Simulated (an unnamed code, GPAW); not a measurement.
## Optical response of AlBiS3 (model structure)

Aim: the dielectric function of AlBiS3 (model structure), and the optical constants that follow from it. The cell was made here by substitution or stacking, whether or not such a phase is known. It was built so: All Fe replaced by Al and O replaced by S in the R-3m structure of FeBiO3. The cell is first relaxed with the unnamed code.

Calculated with GPAW 26.7.0; DFT, RPBE, plane-wave PAW (GPAW data sets), scalar-relativistic, RPA, optical limit.

Report form: the programs' logs are mostly left out.

## (1) The structure

The structure is trigonal, space group R-3m (No. 166). The conventional cell has a = 6.681 Å, b = 6.681 Å, c = 8.268 Å, α = 90.00°, β = 90.00°, γ = 120.00°. Bi has 12 S at 3.34 to 3.36 Å nearest. Nearest to S lie 2 Al at 2.37 Å. Al has 6 S at 2.37 Å nearest. All Fe replaced by Al and O replaced by S in the R-3m structure of FeBiO3. Farther neighbours and most contacts between anions are not listed.

## (2) Relaxation

Spectra hang on bond lengths, so the cell is first brought to its minimum.

This step: DFT, RPBE, plane-wave PAW, default files, scalar-relativistic, relaxation (unnamed code).

Contents of input.yaml:

```yaml
crystal:
  lattice:
    - [3.34049212, 1.92863403, 2.7561132]
    - [-3.34049212, 1.92863403, 2.7561132]
    - [0.0, -3.85726806, 2.7561132]
  atoms:
    - { symbol: Bi, position: [0.0, 0.0, 0.0] }
    - { symbol: S, position: [0.5, 0.5, 0.0] }
    - { symbol: S, position: [0.5, 0.0, 0.5] }
    - { symbol: S, position: [0.0, 0.5, 0.5] }
    - { symbol: Al, position: [0.5, 0.5, 0.5] }
kpoints:
  mp_grid: { grid: [5, 5, 5] }
scf:
  occupations: { method: fermi_dirac, width: 0.05 }
hamiltonian:
  xc: rpbe
output:
  forces: true
  stress: true
relax:
  f_tol: 0.02
  max_steps: 50
  cell: {}
```

Run with:

```bash
dft run input.yaml --threads 1 --pin off --max-ram 4096MiB --backend cpu --events-out ev --progress --plain --runs-dir out
```

Wall time 8.2 s (1 thread of Arm Neoverse V2, shared host); peak memory 0.36 GiB.

Step by step:

```csv
step,energy less that of the first step (eV),largest force component (eV/Å),pressure (GPa),volume (Å³)
1,0.0000,0.0000,-1.44,106.54
2,-0.0115,0.0000,-0.26,104.73
3,-0.0119,0.0000,0.01,104.34
4*,-0.0116,0.0000,0.01,104.34
```

Relaxation steps marked * repeat the geometry before them on a plane-wave basis chosen anew for their cell, so energy and pressure can jump there.

Forces are held to the 12 operations that the run works with; a distortion that breaks them can't arise in this run.

```csv
cell as run,before,after,change
a (Å),4.741,4.708,-0.7 %
b (Å),4.741,4.708,-0.7 %
c (Å),4.741,4.708,-0.7 %
α (°),89.60,90.00,+0.4 %
β (°),89.60,90.00,+0.4 %
γ (°),89.60,90.00,+0.4 %
volume (Å³/atom),21.31,20.87,-2.1 %
```

The relaxed structure:

```xyz
5
Lattice="3.3290 1.9220 2.7179 -3.3290 1.9220 2.7179 0.0000 -3.8439 2.7179" Properties=species:S:1:pos:R:3 pbc="T T T"
Bi    0.0000    0.0000    0.0000
S     0.0000    1.9220    2.7179
S     1.6645   -0.9610    2.7179
S    -1.6645   -0.9610    2.7179
Al    0.0000    0.0000    4.0768
```

The relaxation ends with a pressure of 0.01 GPa.

## (3) Ground state

First the ground state: is it a metal or has it a gap?

This step: DFT, RPBE, plane-wave PAW (GPAW data sets), scalar-relativistic, ground state (GPAW 26.7.0).

Contents of gs.py:

```python
from ase import Atoms
from ase.dft.bandgap import bandgap
from gpaw import GPAW, PW, FermiDirac

atoms = Atoms(['Bi', 'S', 'S', 'S', 'Al'],
              cell=[[3.32895297, 1.92197190, 2.71787799],
                    [-3.32895297, 1.92197190, 2.71787799],
                    [0.00000000, -3.84394379, 2.71787799]],
              scaled_positions=[[1.00000000, 1.00000000, 1.00000000],
                                [0.50000000, 0.50000000, 1.00000000],
                                [0.50000000, 0.00000000, 0.50000000],
                                [0.00000000, 0.50000000, 0.50000000],
                                [0.50000000, 0.50000000, 0.50000000]],
              pbc=[True, True, True])
atoms.calc = GPAW(mode=PW(500), xc='RPBE', kpts={'size': (5, 5, 5), 'gamma': True},
                  occupations=FermiDirac(0.05), maxiter=150, txt='gs.txt')
print('energy (eV)', atoms.get_potential_energy())
print('Fermi level (eV)', atoms.calc.get_fermi_level())
print('valence electrons', atoms.calc.get_number_of_electrons())
print('gap (eV)', bandgap(atoms.calc, output=None)[0])
print('direct gap (eV)', bandgap(atoms.calc, direct=True, output=None)[0])
atoms.calc.write('gs.gpw')
```

Run with:

```bash
OMP_NUM_THREADS=1 python gs.py
```

Numbers from this step:

| Item | Value |
| --- | --- |
| energy | -20.27 eV |
| Fermi energy | 6.432 eV |
| electrons | 36 |

There are states at the Fermi level within the smearing, so the occupations stay smeared and the carriers get a Drude term.

## (4) Bands for the response

At the fixed density, many empty bands are solved on the mesh of the response, since the spectrum sums over them.

This step: DFT, RPBE, plane-wave PAW (GPAW data sets), scalar-relativistic, bands at fixed density (GPAW 26.7.0).

Contents of nscf.py:

```python
from ase.dft.bandgap import bandgap
from gpaw import GPAW, FermiDirac

calc = GPAW('gs.gpw').fixed_density(kpts={'size': (8, 8, 8), 'gamma': True}, nbands=59, convergence={'bands': 53},
                                    occupations=FermiDirac(0.05), txt='nscf.txt')
print('gap (eV)', bandgap(calc, output=None)[0])
print('direct gap (eV)', bandgap(calc, direct=True, output=None)[0])
print('top band over the Fermi level (eV)', min(calc.get_eigenvalues(kpt=k)[52] for k in range(len(calc.get_ibz_k_points()))) - calc.get_fermi_level())
calc.write('full.gpw', mode='all')
```

Run with:

```bash
OMP_NUM_THREADS=1 python nscf.py
```

## (5) Dielectric function, RPA

Local fields let the induced charge screen the field inside the cell, which as a rule lowers ε, most along directions where the density is uneven.

This step: DFT, RPBE, plane-wave PAW (GPAW data sets), scalar-relativistic, RPA, optical limit (GPAW 26.7.0).

Contents of df.py:

```python
from gpaw.response.df import DielectricFunction

df = DielectricFunction('full.gpw', frequencies={'type': 'nonlinear', 'domega0': 0.03, 'omega2': 8},
                        ecut=80,
                        eta=0.1,
                        nbands=53,
                        rate=0.05,
                        txt='df.txt')
for direction in ['x', 'z']:
    df.get_dielectric_function(xc='RPA', direction=direction, filename=f'df_{direction}.csv')
```

Run with:

```bash
OMP_NUM_THREADS=1 python df.py
```

Some rows of df_x.csv (energy; Re and Im without local fields; Re and Im with them):

```text
0.000000, 5509.332063, 0.000000, 5507.650395, 0.000000
0.555532, -22.460029, 12.633391, -24.163524, 12.440214
1.143969, 8.211049, 14.605385, 6.656259, 13.872818
1.768324, 10.756478, 15.645533, 9.289128, 14.415812
2.431988, 7.454399, 17.370871, 6.866088, 15.601814
3.138794, -0.818266, 12.532439, -0.880348, 11.761517
3.893091, -2.039002, 6.951299, -2.545985, 6.438706
4.699832, -2.434913, 5.540522, -2.693572, 5.164551
5.564682, 1.162326, 2.975567, 0.204314, 2.565711
6.494155, 2.841992, 6.451445, 1.983338, 4.824434
7.495775, -1.811406, 6.180049, -1.078128, 5.095121
8.578281, -3.360908, 4.449074, -2.293737, 4.398442
9.751884, -1.707646, 2.511578, -1.189631, 2.406480
11.028587, -0.946716, 2.491778, -0.580142, 1.976969
12.422601, -1.018553, 1.877128, -0.520332, 1.432553
13.950874, -1.033387, 0.960018, -0.779770, 1.161463
15.633783, -0.633335, 0.580276, -0.302389, 0.693542
17.496047, -0.271500, 0.312369, -0.079563, 0.497829
19.567954, 0.022470, 0.185750, 0.133908, 0.329780
```

The Im ε, E ∥ x or z has structure finer than the step of the table below, so its rows give means over 0.5 eV, whole bins alone (the curve runs from 0.305 to 20.2 eV). Peaks (eV: height): 1.18: 14.4, 1.52: 14.6, 1.84: 15.2, 2.78: 17.0, 6.87: 8.56.

Sum at mesh points, not converged in k. The Im ε, E ∥ x or z by photon energy; means over each step:

photon energy (eV), Im ε, E ∥ x or z and a bar:
```
      1.0       13.0 #########################
      1.5       12.8 ########################
      2.0       14.0 ###########################
      2.5       15.8 ##############################
      3.0       13.8 ##########################
      3.5       11.0 #####################
      4.0        6.9 #############
      4.5        6.2 ###########
      5.0        3.4 ######
      5.5        2.8 #####
      6.0        3.5 ######
      6.5        5.4 ##########
      7.0        7.1 #############
      7.5        4.7 ########
      8.0        4.5 ########
      8.5        4.5 ########
      9.0        3.1 #####
      9.5        2.6 ####
     10.0        2.3 ####
     10.5        1.9 ###
     11.0        2.0 ###
     11.5        1.8 ###
     12.0        1.6 ##
     12.5        1.4 ##
     13.0        1.6 ##
     13.5        1.5 ##
     14.0        1.1 ##
     14.5        1.0 #
     15.0        0.8 #
     15.5        0.7 #
     16.0        0.6 #
     16.5        0.6 #
     17.0        0.6 
     17.5        0.5 
     18.0        0.4 
     18.5        0.4 
     19.0        0.4 
     19.5        0.3
```

Values under 1 per cm are given as 1; sum at mesh points, not converged in k. The absorption coefficient, E ∥ x or z by photon energy:

```csv
photon energy (eV),"absorption coefficient, E ∥ x or z (1/cm)"
0.492,3.1e5
1.010,2.1e5
1.486,3.1e5
1.985,4.4e5
2.508,6.3e5
3.018,8.3e5
3.510,9.1e5
3.980,8.3e5
4.516,9.7e5
4.981,8.0e5
5.515,6.7e5
6.021,6.4e5
6.494,8.4e5
6.985,1.5e6
7.496,1.3e6
8.026,1.3e6
8.516,1.6e6
9.023,1.4e6
9.483,1.4e6
10.026,1.4e6
10.519,1.3e6
11.029,1.3e6
11.479,1.4e6
12.023,1.3e6
12.504,1.3e6
13.000,1.4e6
13.512,1.5e6
14.040,1.4e6
14.493,1.4e6
14.960,1.3e6
15.536,1.1e6
16.031,1.1e6
16.541,1.0e6
16.959,1.1e6
17.496,9.6e5
18.049,8.6e5
18.504,7.9e5
18.969,7.4e5
19.447,7.0e5
20.061,5.4e5
```

The Im ε, E ∥ x or z has structure finer than the step of the table below, so its rows give means over 0.5 eV, whole bins alone (the curve runs from 0.305 to 20.2 eV). Peaks (eV: height): without local fields 1.18: 15.1, 1.52: 15.4, 1.80: 16.4, 2.74: 18.6, 6.82: 11.4; with local fields 1.18: 14.4, 1.52: 14.6, 1.84: 15.2, 2.78: 17.0, 6.87: 8.56.

Sum at mesh points, not converged in k. Table of Im ε, E ∥ x or z by photon energy; means over each step:

```csv
photon energy (eV),without local fields,with local fields
1.0,13.6,13.0
1.5,13.6,12.8
2.0,15.2,14.0
2.5,17.3,15.8
3.0,14.7,13.8
3.5,11.6,11.0
4.0,7.54,6.92
4.5,6.78,6.22
5.0,3.75,3.38
5.5,3.27,2.79
6.0,4.86,3.55
6.5,7.52,5.37
7.0,8.88,7.12
7.5,5.81,4.69
8.0,5.88,4.51
8.5,4.83,4.50
9.0,3.39,3.07
9.5,2.70,2.59
10.0,2.42,2.33
10.5,2.25,1.92
11.0,2.44,1.97
11.5,2.21,1.85
12.0,1.94,1.61
12.5,1.94,1.45
13.0,1.62,1.61
13.5,1.10,1.52
14.0,0.951,1.14
14.5,0.891,1.02
15.0,0.737,0.826
15.5,0.589,0.685
16.0,0.523,0.643
16.5,0.430,0.601
17.0,0.354,0.568
17.5,0.304,0.469
18.0,0.294,0.445
18.5,0.263,0.411
19.0,0.242,0.383
19.5,0.196,0.341
```

Sum at mesh points, not converged in k. Table of loss function −Im 1/ε at q → 0, E ∥ x or z by energy loss; read off at these points:

energy loss (eV), loss function −Im 1/ε at q → 0, E ∥ x or z and a bar:
```
     0.50       0.01 
     1.00       0.07 #
     1.50       0.05 #
     2.00       0.06 #
     2.50       0.05 #
     3.00       0.07 #
     3.50       0.09 #
     4.00       0.14 ##
     4.50       0.14 #
     5.00       0.25 ###
     5.50       0.34 ####
     5.61       0.40 #####
     6.00       0.18 ##
     6.50       0.18 ##
     7.00       0.13 #
     7.50       0.19 ##
     8.00       0.21 ##
     8.50       0.18 ##
     9.00       0.28 ###
     9.50       0.31 ###
    10.00       0.34 ####
    10.50       0.44 #####
    11.00       0.47 #####
    11.50       0.47 #####
    12.00       0.52 ######
    12.50       0.64 #######
    13.00       0.55 ######
    13.50       0.56 ######
    14.00       0.61 #######
    14.50       0.75 #########
    15.00       0.85 ##########
    15.50       1.19 ##############
    16.00       1.32 ###############
    16.50       1.57 ##################
    17.00       1.57 ##################
    17.50       1.96 #######################
    18.00       2.19 #########################
    18.50       2.35 ###########################
    19.00       2.41 ############################
    19.50       2.53 #############################
    19.57       2.60 ##############################
    20.00       2.12 ########################
```

The reflectivity at normal incidence, E ∥ x or z has structure finer than the step of the table below, so its rows give means over 0.5 eV, whole bins alone (the curve runs from 0.305 to 20.2 eV). Peaks (eV: height): 2.90: 50.8, 3.72: 53.4, 4.75: 47.0, 7.04: 41.8, 8.70: 47.0, 9.35: 41.8, 14.04: 36.9.

Sum at mesh points, not converged in k. Table of reflectivity at normal incidence, E ∥ x or z by photon energy; means over each step:

photon energy (eV), reflectivity at normal incidence, E ∥ x or z (%) and a bar from the least value:
```
      1.0       43.0 #########################
      1.5       40.7 #######################
      2.0       42.5 ########################
      2.5       45.5 ###########################
      3.0       48.8 ##############################
      3.5       48.4 ##############################
      4.0       44.0 ##########################
      4.5       44.4 ##########################
      5.0       36.5 ###################
      5.5       20.5 #####
      6.0       18.0 ###
      6.5       25.5 #########
      7.0       38.4 #####################
      7.5       35.7 ##################
      8.0       31.9 ###############
      8.5       41.0 #######################
      9.0       38.1 ####################
      9.5       38.6 #####################
     10.0       35.7 ##################
     10.5       33.2 ################
     11.0       29.1 ############
     11.5       31.0 ##############
     12.0       31.2 ##############
     12.5       26.8 ##########
     13.0       26.8 ##########
     13.5       29.8 #############
     14.0       35.8 ##################
     14.5       33.0 ################
     15.0       35.3 ##################
     15.5       32.5 ###############
     16.0       29.3 #############
     16.5       26.3 ##########
     17.0       26.6 ##########
     17.5       24.6 ########
     18.0       20.4 #####
     18.5       18.6 ###
     19.0       16.4 #
     19.5       15.2
```

From ε follow the optical constants at some laser and lamp lines:

```csv
wavelength (nm),n,k,R (%),1/α
1550,2.54,2.400,44.5,51 nm
633,3.33,2.196,43.5,23 nm
532,3.40,2.104,42.8,20 nm
450,3.08,2.760,49.2,13 nm
405,2.33,2.613,48.0,12 nm
365,2.26,2.443,45.5,12 nm
308,1.63,2.032,40.9,12 nm
```

A polished face would reflect 43 % of daylight and look faintly violet (CIE x = 0.302, y = 0.311 under D65).

## (6) Summary of results

**Reading.** At this level (RPBE, RPA) AlBiS3 is a metal. The mesh is too coarse to trust the carriers' weight, the reflectivity or the colour to better than tens of per cent. The cell shrank by 2.1 % in volume. A polished face would reflect 43 % of daylight and look faintly violet (CIE x = 0.302, y = 0.311 under D65). The carriers' damping of 0.05 eV is typed, not computed; it shapes the response at the lowest energies. Spin-orbit coupling is left out although heavy atoms are present. The curves end at 20 eV, about where the summed bands run out. GPAW's carrier term has the form −ωp²/(ω + i·rate)², which damps like twice the rate and fails at low energy, so the curves leave the lowest energies out. The sum runs over mesh points 0.17 Å⁻¹ apart with no interpolation, so peaks are partly noise of the mesh, and the Drude plasma energy, a sum over the Fermi surface, isn't converged.

[Machine, clock and banner lines and Python warnings are left out of the logs.]

[Logs are printed without paths, hosts, clocks, repeated set-up lines and the standing remarks that a program may print on its own settings, such as how far it seeks lower states.]

[Hosts, paths, dates, database ids (printed as entryN), source tags and the programs' standing remarks are cut or masked in the printed files.]
